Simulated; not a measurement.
# Band gap of ZnAs2 (P2_1/c) from density functionals to GW

Which level of theory is worth its cost for the gap of ZnAs2 (P2_1/c)?

Program: an electronic-structure code. Level of theory: density functionals, hybrids and G0W0, plane waves, PAW. Results are calculated unless marked as measured.

**The experiments to reproduce.**

- Gap 1.052 eV: direct gap from exciton series; exciton optical spectroscopy; bulk crystal (pure crystal, value quoted from earlier work) (quoted in “Excitons and Excitonic Molecules in Mixed Zn(P1-xAsx)2 Crystals”, 2001, arxiv:cond-mat/0103388).

- Gap 1.0384 eV: lowest-energy free exciton peak of the direct-gap bulk crystal (optical gap); optical exciton spectroscopy; bulk crystal (quoted in “Optical Properties and Structure of Most Stable Subnanometer (ZnAs2)n Clusters”, 2005, arxiv:cond-mat/0506679).

In doubt: masses and optical values from hybrid runs of this build are listed as unsure (step 7), which bears on the screening that GW takes from such a start.

## Step 1: The structure

The structure is monoclinic, space group P2_1/c (No. 14). Conventional cell: a = 9.287 Å, b = 7.691 Å, c = 8.010 Å, α = 90.00°, β = 102.28°, γ = 90.00°. Nearest to Zn lie 4 As at 2.46 to 2.53 Å. Zn has 4 As at 2.42 to 2.50 Å nearest. Nearest to As lie 2 As at 2.41 to 2.42 Å and 2 Zn at 2.45 to 2.50 Å. Nearest to As lie 2 As at 2.42 to 2.45 Å and 2 Zn at 2.46 to 2.51 Å. As has 2 As at 2.41 Å and 2 Zn at 2.42 to 2.43 Å nearest. As has 2 As at 2.41 to 2.45 Å and 2 Zn at 2.50 to 2.53 Å nearest. Farther neighbours are not listed.

The cell and positions come from the Crystallography Open Database and are kept as given unless a step says otherwise. The default PAW set here is soft_2. Its files were made with PBE.

## Step 2: r2SCAN on the 4×4×4 mesh

The cheap functional maps the bands first; the places of the edges decide which points the dearer methods must see.

This step: DFT, r2SCAN, plane waves, PAW.

Contents of input.yaml:

```yaml
crystal:
  lattice:
    - [9.287, 0.0, 0.0]
    - [0.0, 7.691, 0.0]
    - [-1.7036414537, 0.0, 7.8267302111]
  atoms:
    - { symbol: Zn, position: [0.3925, 0.0963, 0.2207] }
    - { symbol: Zn, position: [0.6075, 0.5963, 0.2793] }
    - { symbol: Zn, position: [0.6075, 0.9037, 0.7793] }
    - { symbol: Zn, position: [0.3925, 0.4037, 0.7207] }
    - { symbol: Zn, position: [0.0809, 0.7479, 0.3957] }
    - { symbol: Zn, position: [0.9191, 0.2479, 0.1043] }
    - { symbol: Zn, position: [0.9191, 0.2521, 0.6043] }
    - { symbol: Zn, position: [0.0809, 0.7521, 0.8957] }
    - { symbol: As, position: [0.2414, 0.4918, 0.4368] }
    - { symbol: As, position: [0.7586, 0.9918, 0.0632] }
    - { symbol: As, position: [0.7586, 0.5082, 0.5632] }
    - { symbol: As, position: [0.2414, 0.0082, 0.9368] }
    - { symbol: As, position: [0.3803, 0.4224, 0.2226] }
    - { symbol: As, position: [0.6197, 0.9224, 0.2774] }
    - { symbol: As, position: [0.6197, 0.5776, 0.7774] }
    - { symbol: As, position: [0.3803, 0.0776, 0.7226] }
    - { symbol: As, position: [0.0691, 0.2532, 0.3919] }
    - { symbol: As, position: [0.9309, 0.7532, 0.1081] }
    - { symbol: As, position: [0.9309, 0.7468, 0.6081] }
    - { symbol: As, position: [0.0691, 0.2468, 0.8919] }
    - { symbol: As, position: [0.2401, 0.013, 0.4345] }
    - { symbol: As, position: [0.7599, 0.513, 0.0655] }
    - { symbol: As, position: [0.7599, 0.987, 0.5655] }
    - { symbol: As, position: [0.2401, 0.487, 0.9345] }
kpoints:
  mp_grid: { grid: [4, 4, 4] }
  band_path:
    path:
      - [0.0, 0.0, 0.0]
      - [0.0, 0.5, 0.0]
      - [0.0, 0.5, 0.5]
      - [0.0, 0.0, 0.5]
      - [0.0, 0.0, 0.0]
      - [-0.5, 0.0, 0.5]
      - [-0.5, 0.5, 0.5]
      - [0.0, 0.5, 0.0]
      - [-0.5, 0.5, 0.0]
      - [-0.5, 0.0, 0.0]
      - [0.0, 0.0, 0.0]
    npoints: 10
hamiltonian:
  xc: r2scan
scf:
  occupations: { method: fermi_dirac, width: 0.02 }
  n_extra_bands: 12
output:
  eigenvalues: true
```

Launch:

```sh
> dft run input.yaml --threads 32 --pin off --max-ram 129024MiB --backend cuda --events-out ev --progress --plain --runs-dir out --devices 1 --max-vram 157GiB  # rebuilt from the run's record
```

Numbers of over 12 decimals in the logs are rounded to 6 here.

Output:

```text
scf.n_extra_bands = 12 over 168 filled bands (N_el = 336.0): the run solves 180 bands
GPUs: using 1 of 1 available (devices: 1).
Engine: dft, aarch64-unknown-linux-gnu
Pseudopotentials: kind: paw
Pseudopotential: Zn, paw, valence charge 12, recommended cutoff 500 eV (meta_gga), Zn.paw
Pseudopotential: As, paw, valence charge 15, recommended cutoff 500 eV (meta_gga), As.paw
Functional definition: r2SCAN
  parameter k0 = 0.174
  parameter k1 = 0.065
  parameter a1 = 4.9479
  exchange = r2scan_x(k0 = k0, k1 = k1, a1 = a1)
  correlation = r2scan_c
[...]
Crystal: 24 atoms, lattice volume = 559.035 Å³
Basis set: ecut = 500 eV, 14167 PW (Γ), exchange–correlation on 288×240×240 points (64 copies of the dense FFT grid, shifted against one another)
Bands: 180, of which v1, the nominal top of the filled ones, is band 168 counted from 1 (167 counted from 0)
Symmetry: 4 space group operations
Space group: P21/c (ITA 14), of the structure as read, at distance tolerance 8.2e-5 Å
k-points: 30 of 64
Non-local potential: Zn, projectors of the file, l = 0: 2, l = 1: 2, l = 2: 3, l = 3: 1
Non-local potential: As, projectors of the file, l = 0: 2, l = 1: 2, l = 2: 3, l = 3: 1
PAW form: soft (Blöchl's): semilocal exchange-correlation on the pseudo side does not see the compensation charge
PAW frozen core: Zn, regenerated for the run's functional (the file was generated under x = pbe(κ = 0.804, μ = 0.219515), c = pbe(β = 0.066725))
PAW frozen core: As, regenerated for the run's functional (the file was generated under x = pbe(κ = 0.804, μ = 0.219515), c = pbe(β = 0.066725))
PAW one-centre angular grid: Zn, 590 points (default); XC on 261 of its mesh's 2673 points in the sphere
PAW one-centre angular grid: As, 590 points (default); XC on 160 Gauss nodes
Initial density: superposition of atomic densities (neutral atoms: chi_scale 0, normalization atom), corrected by the library's trained network
Initial wavefunctions: pseudopotential atomic-orbital guess
[...]
Functional: x = r2scan, c = r2scan; τ floored in thin density (d = 2e-4 eV/Å³)
SCF iter   1: F=—  HF=-104443.918928 eV  |F-HF|=—  |Δ(HF+E_count)|=         —  Δρ=1.11e-2  dr2=3.75e-1  dr2_τ=4.90e-2  ethr=1.77e-3  ⟨swp⟩=6.0  Hψ=21625  notcnv=0
preconditioner: auto → Resta (q_TF=auto, 2.506 Å⁻¹)  ε∞=6.4  [insulator: Δε(μ)=0.517 eV  Ē_g=8.946 eV  σ=0.020 eV  W_gap=1.00  n_scr=150 (ndim 8)  ℏωp=20.8 eV  f_vac=0.120  D(μ)=0.00/eV (n_scr^D=0)  ε∞_Penn≈6.4]
SCF iter   2: F=—  HF=-104443.944664 eV  |F-HF|=—  |Δ(HF+E_count)|=   2.57e-2  Δρ=1.95e-3  dr2=1.91e-2  dr2_τ=1.48e-3  ethr=1.12e-4  ⟨swp⟩=2.5  Hψ=9954  notcnv=0  defer=179
SCF iter   3: F=—  HF=-104443.933054 eV  |F-HF|=—  |Δ(HF+E_count)|=   1.16e-2  Δρ=2.47e-3  dr2=2.13e-2  dr2_τ=7.79e-5  ethr=5.68e-6  ⟨swp⟩=2.0  Hψ=7761  notcnv=0  defer=179
SCF iter   4: F=—  HF=-104443.932412 eV  |F-HF|=—  |Δ(HF+E_count)|=   6.41e-4  Δρ=7.52e-4  dr2=3.06e-3  dr2_τ=2.88e-5  ethr=5.68e-6  ⟨swp⟩=2.0  Hψ=7562  notcnv=0  defer=179
SCF iter   5: F=—  HF=-104443.932308 eV  |F-HF|=—  |Δ(HF+E_count)|=   1.04e-4  Δρ=2.41e-4  dr2=4.55e-4  dr2_τ=3.94e-6  ethr=9.10e-7  ⟨swp⟩=2.0  Hψ=10261  notcnv=0  defer=179
SCF iter   6: F=—  HF=-104443.930639 eV  |F-HF|=—  |Δ(HF+E_count)|=   1.67e-3  Δρ=1.16e-4  dr2=8.43e-5  dr2_τ=5.37e-7  ethr=1.35e-7  ⟨swp⟩=2.0  Hψ=7831  notcnv=0  defer=179
[...]
SCF iter   8: F=—  HF=-104443.931438 eV  |F-HF|=—  |Δ(HF+E_count)|=   7.43e-7  Δρ=1.82e-5  dr2=1.95e-6  dr2_τ=1.70e-8  ethr=5.49e-9  ⟨swp⟩=2.0  Hψ=7616  notcnv=0  defer=179
SCF iter   9: F=—  HF=-104443.931439 eV  |F-HF|=—  |Δ(HF+E_count)|=   1.83e-6  Δρ=7.87e-6  dr2=4.31e-7  dr2_τ=5.54e-9  ethr=5.80e-10  ⟨swp⟩=2.0  Hψ=8711  notcnv=0  defer=179
SCF iter  10: F=-104443.931439 eV  HF=-104443.931439 eV  |F-HF|=4.47e-8  |Δ(HF+E_count)|=   1.84e-8  Δρ=3.09e-6  dr2=5.98e-8  dr2_τ=4.76e-10  ethr=2.98e-11  ⟨swp⟩=8.0  Hψ=21404  notcnv=0
SCF 1 converged in 10 iterations: F = -104443.931439 eV  dr2 = 5.98e-8
[...]
SCF converged after 10 iterations
[...]
k-point 2: bands = ["-28.8653", "-28.8653", "-28.8652", "-28.8652", "-28.8342", "-28.8342", "-28.8341", "-28.8341", "-28.7883", "-28.7883", "-28.7882", "-28.7882", "-28.7746", "-28.7746", "-28.7745", "-28.7745", "-28.7540", "-28.7540", "-28.7540", "-28.7540", "-28.7367", "-28.7367", "-28.7364", "-28.7364", "-28.7082", "-28.7082", "-28.7082", "-28.7082", "-28.6857", "-28.6857", "-28.6855", "-28.6855", "-28.6794", "- [...]
  k-point 29: bands = ["-28.8653", "-28.8653", "-28.8653", "-28.8653", "-28.8342", "-28.8342", "-28.8341", "-28.8341", "-28.7883", "-28.7883", "-28.7883", "-28.7883", "-28.7746", "-28.7746", "-28.7745", "-28.7745", "-28.7540", "-28.7540", "-28.7540", "-28.7540", "-28.7366", "-28.7366", "-28.7365", "-28.7365", "-28.7082", "-28.7082", "-28.7082", "-28.7082", "-28.6857", "-28.6857", "-28.6855", "-28.6855", "-28.6793", " [...]
```

Run time: 5.2 s. Hardware: 1 × NVIDIA GB200 with 32 threads of Arm Neoverse V2, shared host; peak memory 1.9 GiB.

This step gave:

* filled bands: 168
* gap: 0.4954 eV
* valence top at: Γ
* conduction bottom at: Γ
* least direct gap: 0.4954 eV

The gap is direct, at Γ.

## Step 3: r2SCAN+SOC on the 4×4×4 mesh

The many-body steps leave out spin-orbit coupling, so its effect is taken from a two-component run, with twice the bands.

This step: DFT, r2SCAN with spin-orbit coupling, plane waves, PAW.

Changes to input.yaml since step 2:

```diff
@@ -38,10 +38,7 @@
       - [0.0, 0.0, 0.5]
-      - [0.0, 0.0, 0.0]
       - [-0.5, 0.0, 0.5]
       - [-0.5, 0.5, 0.5]
-      - [0.0, 0.5, 0.0]
       - [-0.5, 0.5, 0.0]
       - [-0.5, 0.0, 0.0]
-      - [0.0, 0.0, 0.0]
-    npoints: 10
+    npoints: 1
 hamiltonian:
@@ -50,3 +47,6 @@
   occupations: { method: fermi_dirac, width: 0.02 }
-  n_extra_bands: 12
+  n_extra_bands: 24
+magnetization:
+  noncollinear: true
+  spin_orbit: true
 output:
```

Output:

```text
[...]
GPUs: using 1 of 1 available (devices: 1).
[...]
non-collinear run that drives no moment, with spin-orbit: no starting moment large enough to seed its density (crystal.atoms[].spin), no starting occupations that ask for one, no magnetisation constraint and no magnetic field, so the semilocal B_xc is pinned to zero
[...]
Crystal: 24 atoms, lattice volume = 559.035 Å³
Basis set: ecut = 500 eV, 14167 PW (Γ), exchange–correlation on 288×240×240 points (64 copies of the dense FFT grid, shifted against one another)
Bands: 360, of which v1, the nominal top of the filled ones, is band 336 counted from 1 (335 counted from 0)
Symmetry: 4 space group operations + 4 with time reversal
[...]
k-points: 30 of 64
Projection manifold: j_resolved (fully-relativistic pseudo-atomic orbitals)
[...]
iter 1 solved again at ethr=2.32e-3 eV; its pass at ethr=3.10e-3 eV (dr2=7.78e0 eV) is discarded
SCF iter   1: F=—  HF=-104378.603396 eV  |F-HF|=—  |Δ(HF+E_count)|=         —  Δρ=4.23e-2  dr2=7.82e0  dr2_τ=1.19e-2  dr2_m=0.00e0 (ungated)  ethr=2.32e-3  |M|=0.00e0 ∫|m|=0.00e0 μB  |m|>n=0.0e0 m-floor=0.0e0 τ_xc=0.0e0  β_m=0.30  ⟨swp⟩=1.1  Hψ=32121  notcnv=0
[...]
spin=Noncollinear: Resta preconditioning applied to the charge; magnetization (m_x, m_y, m_z) channels mix plain (no charge-response kernel on spin).
SCF iter   2: F=—  HF=-104378.126251 eV  |F-HF|=—  |Δ(HF+E_count)|=   4.77e-1  Δρ=2.70e-2  dr2=3.49e0  dr2_τ=4.27e-3  dr2_m=0.00e0 (ungated)  ethr=2.32e-3  |M|=0.00e0 ∫|m|=0.00e0 μB  |m|>n=0.0e0 m-floor=0.0e0 τ_xc=0.0e0  β_m=0.50  ⟨swp⟩=2.4  Hψ=7935  notcnv=0
[...]
SCF iter   4: F=—  HF=-104378.050064 eV  |F-HF|=—  |Δ(HF+E_count)|=   7.79e-3  Δρ=3.63e-3  dr2=7.29e-2  dr2_τ=7.56e-5  dr2_m=0.00e0 (ungated)  ethr=2.09e-4  |M|=0.00e0 ∫|m|=0.00e0 μB  |m|>n=0.0e0 m-floor=0.0e0 τ_xc=0.0e0  β_m=0.77  ⟨swp⟩=2.7  Hψ=7428  notcnv=0  defer=532
[...]
SCF 1 converged in 12 iterations: F = -104378.058067 eV  dr2 = 7.40e-8
[...]
SCF converged after 12 iterations
[...]
```

Run time: 13 s. Hardware: 1 × NVIDIA GB200 with 32 threads; peak memory 5.2 GiB; 2.7 min of CPU time.

This step gave:

```yaml
gap: 0.4841 eV
valence_top_at: Γ
conduction_bottom_at: Γ
least_direct_gap: 0.4841 eV
```

The gap stands −0.01 eV against r2SCAN.

## Step 4: HSE06 on the 2×2×2 mesh

HSE06 mixes in a quarter of exact exchange at short range. Exchange couples all pairs of k points, which makes a full band path dear, so levels are read on the mesh and at chosen points.

This step: DFT, HSE06, plane waves, PAW.

Changes to input.yaml since step 3:

```diff
@@ -31,3 +31,3 @@
 kpoints:
-  mp_grid: { grid: [4, 4, 4] }
+  mp_grid: { grid: [2, 2, 2] }
   band_path:
@@ -44,9 +44,6 @@
 hamiltonian:
-  xc: r2scan
+  xc: hse06
 scf:
-  occupations: { method: fermi_dirac, width: 0.02 }
-  n_extra_bands: 24
-magnetization:
-  noncollinear: true
-  spin_orbit: true
+  occupations: { method: fixed }
+  n_extra_bands: 12
 output:
```

Output:

```text
[...]
GPUs: using 1 of 1 available (devices: 1).
[...]
davidson cushion auto → on  (no smearing: the cushion is to keep the highest requested band from converging to the state above it; pin scf.eigensolver.cushion to override)
[...]
Crystal: 24 atoms, lattice volume = 559.035 Å³
Basis set: ecut = 420 eV, 10935 PW (Γ)
Bands: 180, of which v1, the nominal top of the filled ones, is band 168 counted from 1 (167 counted from 0)
Symmetry: 4 space group operations
[...]
k-points: 8
[...]
Frozen-core exchange: fock
SCF iter   1: F=—  HF=-104272.732337 eV  |F-HF|=—  |Δ(HF+E_count)|=         —  Δρ=1.76e-2  dr2=9.23e-1  ethr=4.34e-9  ⟨swp⟩=10.0  Hψ=11613  notcnv=0
[...]
hybrid outer 1: dexx = +1.749e-1 eV, tail = 1.36e-3 eV
[...]
SCF 3 converged in 5 iterations: F = -104272.487299 eV  dr2 = 1.05e-8
[...]
hybrid outer 2: dexx = +3.609e-5 eV, tail = 6.71e-7 eV, Δε = 5.15e-3 eV (about 1.70e-4 eV left of the loop's levels)
[...]
```

The job ended after 20 s (1 × NVIDIA GB200 with 32 threads; peak memory 3.2 GiB; 5.3 min of CPU time).

This step gave:

```yaml
gap: 0.9297 eV
valence_top_at: Γ
conduction_bottom_at: Γ
least_direct_gap: 0.9297 eV
```

The gap stands +0.43 eV against r2SCAN.

## Step 5: HSE06+SOC on the 2×2×2 mesh

This step: DFT, HSE06 with spin-orbit coupling, plane waves, PAW.

Changes to input.yaml since step 4:

```diff
@@ -46,4 +46,7 @@
 scf:
-  occupations: { method: fixed }
-  n_extra_bands: 12
+  occupations: { method: fermi_dirac, width: 0.02 }
+  n_extra_bands: 24
+magnetization:
+  noncollinear: true
+  spin_orbit: true
 output:
```

Output:

```text
[...]
GPUs: using 1 of 1 available (devices: 1).
[...]
Crystal: 24 atoms, lattice volume = 559.035 Å³
Basis set: ecut = 420 eV, 10935 PW (Γ)
Bands: 360, of which v1, the nominal top of the filled ones, is band 336 counted from 1 (335 counted from 0)
Symmetry: 4 space group operations + 4 with time reversal
[...]
k-points: 8
Projection manifold: j_resolved (fully-relativistic pseudo-atomic orbitals)
[...]
SCF iter   6: F=—  HF=-104255.986192 eV  |F-HF|=—  |Δ(HF+E_count)|=   7.04e-3  Δρ=6.93e-4  dr2=1.69e-3  dr2_m=0.00e0 (ungated)  ethr=1.09e-6  |M|=0.00e0 ∫|m|=0.00e0 μB  |m|>n=0.0e0 m-floor=0.0e0 τ_xc=0.0e0  β_m=0.45  ⟨swp⟩=7.1  Hψ=10379  notcnv=0  defer=22
[...]
hybrid outer 1: dexx = +1.744e-1 eV, tail = 1.61e-3 eV
[...]
SCF 3 converged in 5 iterations: F = -104256.330625 eV  dr2 = 7.52e-8
[...]
```

Wall time 98 s (1 × NVIDIA GB200 with 32 threads); peak memory 9 GiB.

This step gave:

- gap: 0.9115 eV
- valence top at: Γ
- conduction bottom at: Γ
- least direct gap: 0.9115 eV

The gap stands −0.02 eV against HSE06.

## Step 6: G0W0@r2SCAN, 2×2×2 mesh, 5321 empty bands, screening to 260 eV, hard PAW files

G0W0 replaces the xc potential by the self-energy, built once from these orbitals. Only a window of levels is corrected, while the sums run over the empty bands that the input names. This step takes hard PAW files.

This step: G0W0 on r2SCAN, plane waves, PAW.

Changes to input.yaml since step 5:

```diff
@@ -32,22 +32,12 @@
   mp_grid: { grid: [2, 2, 2] }
-  band_path:
-    path:
-      - [0.0, 0.0, 0.0]
-      - [0.0, 0.5, 0.0]
-      - [0.0, 0.5, 0.5]
-      - [0.0, 0.0, 0.5]
-      - [-0.5, 0.0, 0.5]
-      - [-0.5, 0.5, 0.5]
-      - [-0.5, 0.5, 0.0]
-      - [-0.5, 0.0, 0.0]
-    npoints: 1
 hamiltonian:
-  xc: hse06
+  xc: r2scan
+  pseudopotentials: { kind: paw, source: dft }
 scf:
-  occupations: { method: fermi_dirac, width: 0.02 }
-  n_extra_bands: 24
-magnetization:
-  noncollinear: true
-  spin_orbit: true
-output:
-  eigenvalues: true
+  occupations: { method: fixed }
+gw:
+  n_empty_bands: 5321
+  ecut_chi: 260.0
+  qp_bands: [v4, c4]
+  qp_kpoints: band_edges
+  screening: { model: contour_deformation }
```

Output:

```text
GPUs: using 1 of 1 available (devices: 1).
[...]
Crystal: 24 atoms, lattice volume = 559.035 Å³
Basis set: ecut = 660 eV, 21525 PW (Γ), exchange–correlation on 320×288×288 points (64 copies of the dense FFT grid, shifted against one another)
Bands: 240, of which v1, the nominal top of the filled ones, is band 200 counted from 1 (199 counted from 0)
Symmetry: 4 space group operations
[...]
k-points: 8
[...]
7   198      7.1264   -16.9895     1.4792   -15.0816  0.7372     6.6561     6.6976  root ?
     7   199      7.3460   -17.1333     1.4684   -15.2347  0.7381     6.8736     6.9158  root ?
     7   200      7.3460   -17.1333     1.4684   -15.2347  0.7381     6.8736     6.9158  root ?
     7   201     10.2234    -9.3392    -3.9207   -13.2249  0.7471    10.1885    10.1884  root
     7   202     10.2234    -9.3392    -3.9207   -13.2249  0.7471    10.1885    10.1884  root
     7   203     10.3184    -8.9438    -3.9317   -12.8093  0.7494    10.2525    10.2522  root
     7   204     10.3184    -8.9438    -3.9317   -12.8093  0.7494    10.2525    10.2522  root
[key lines of the parts left out:]
SCF converged after 12 iterations
```

Elapsed: 11 min, on 1 × NVIDIA GB200 with 32 threads; peak memory 54 GiB.

Numbers from this step:

```
bands summed                                 : 5521
RPA ε∞ on this mesh (eigenvalues)            : 12.86, 14.10, 35.46
plane waves in the screening matrix          : 5331
G0W0 gap on the mesh                         : 0.8610 eV
k of the valence top                         : 0, 0, 0
k of the conduction bottom                   : 0, 0, 0
starting gap on the mesh                     : 0.4947 eV
least direct G0W0 gap on the computed points : 0.8610 eV
```

The gap on the mesh goes from 0.49 eV to 0.86 eV, a correction of +0.37 eV. The program marks an edge row as in doubt. Between the two edge states, bare exchange in place of the xc potential would open the gap by 5.25 eV, and correlation takes back 4.88 eV.

## Step 7: G0W0@HSE06, 2×2×2 mesh, 1464 empty bands, screening to 110 eV, hard PAW files

The same correction from a different start measures what one shot leaves open. Bands and cutoff are not those of the step before, so part of the change comes from them.

This step: G0W0 on HSE06, plane waves, PAW.

Changes to input.yaml since step 6:

```diff
@@ -33,3 +33,3 @@
 hamiltonian:
-  xc: r2scan
+  xc: hse06
   pseudopotentials: { kind: paw, source: dft }
@@ -38,4 +38,4 @@
 gw:
-  n_empty_bands: 5321
-  ecut_chi: 260.0
+  n_empty_bands: 1464
+  ecut_chi: 110.0
   qp_bands: [v4, c4]
```

Output:

```text
GPUs: using 1 of 1 available (devices: 1).
[...]
Crystal: 24 atoms, lattice volume = 559.035 Å³
Basis set: ecut = 660 eV, 21525 PW (Γ)
Bands: 240, of which v1, the nominal top of the filled ones, is band 200 counted from 1 (199 counted from 0)
Symmetry: 4 space group operations
[...]
k-points: 8
[...]
1   201     10.1515    -9.1755    -3.6701   -12.8287  0.7853    10.1346    10.1346  root
     1   202     10.1515    -9.1755    -3.6701   -12.8287  0.7853    10.1346    10.1346  root
     1   203     10.5342    -8.6017    -3.6887   -12.2310  0.7826    10.4748    10.4747  root
[...]
7   201     10.4953    -8.8925    -3.6687   -12.5247  0.7814    10.4589    10.4588  root
     7   202     10.4953    -8.8925    -3.6687   -12.5247  0.7814    10.4589    10.4588  root
     7   203     10.5840    -8.4836    -3.6749   -12.0914  0.7841    10.5170    10.5169  root
     7   204     10.5840    -8.4836    -3.6749   -12.0914  0.7841    10.5170    10.5169  root
```

Wall time 6.4 min (1 × NVIDIA GB200 with 32 threads); peak memory 13 GiB.

This step gave:

* bands summed: 1664
* RPA ε∞ on this mesh (eigenvalues): 9.990, 10.06, 15.29
* plane waves in the screening matrix: 1481
* G0W0 gap on the mesh: 1.095 eV
* k of the valence top: 0, 0, 0
* k of the conduction bottom: 0, 0, 0
* starting gap on the mesh: 0.9319 eV
* least direct G0W0 gap on the computed points: 1.095 eV

Against the run with 2×2×2 mesh, 5321 empty bands, screening to 260 eV, hard PAW files on r2SCAN, the gap moves by +0.23 eV, while the start moved by +0.44 eV.

(Part 1 of 2 ends here.)

[Paths, hosts, dates, memory and timing lines, banners, echoed tables and standing remarks are left out of the program output.]

[Logs are printed without paths, hosts, clocks, repeated set-up lines and the standing remarks that a program may print on its own settings, such as how far it seeks lower states.]

[Runs of the session that timed out or met a known fault of the program may be left out.]

[Cells called generated may have been cut or substituted from an entry of the Crystallography Open Database or the Materials Project.]

[Hosts, paths, dates, database ids (printed as entryN), source tags and the programs' standing remarks are cut or masked in the printed files.]
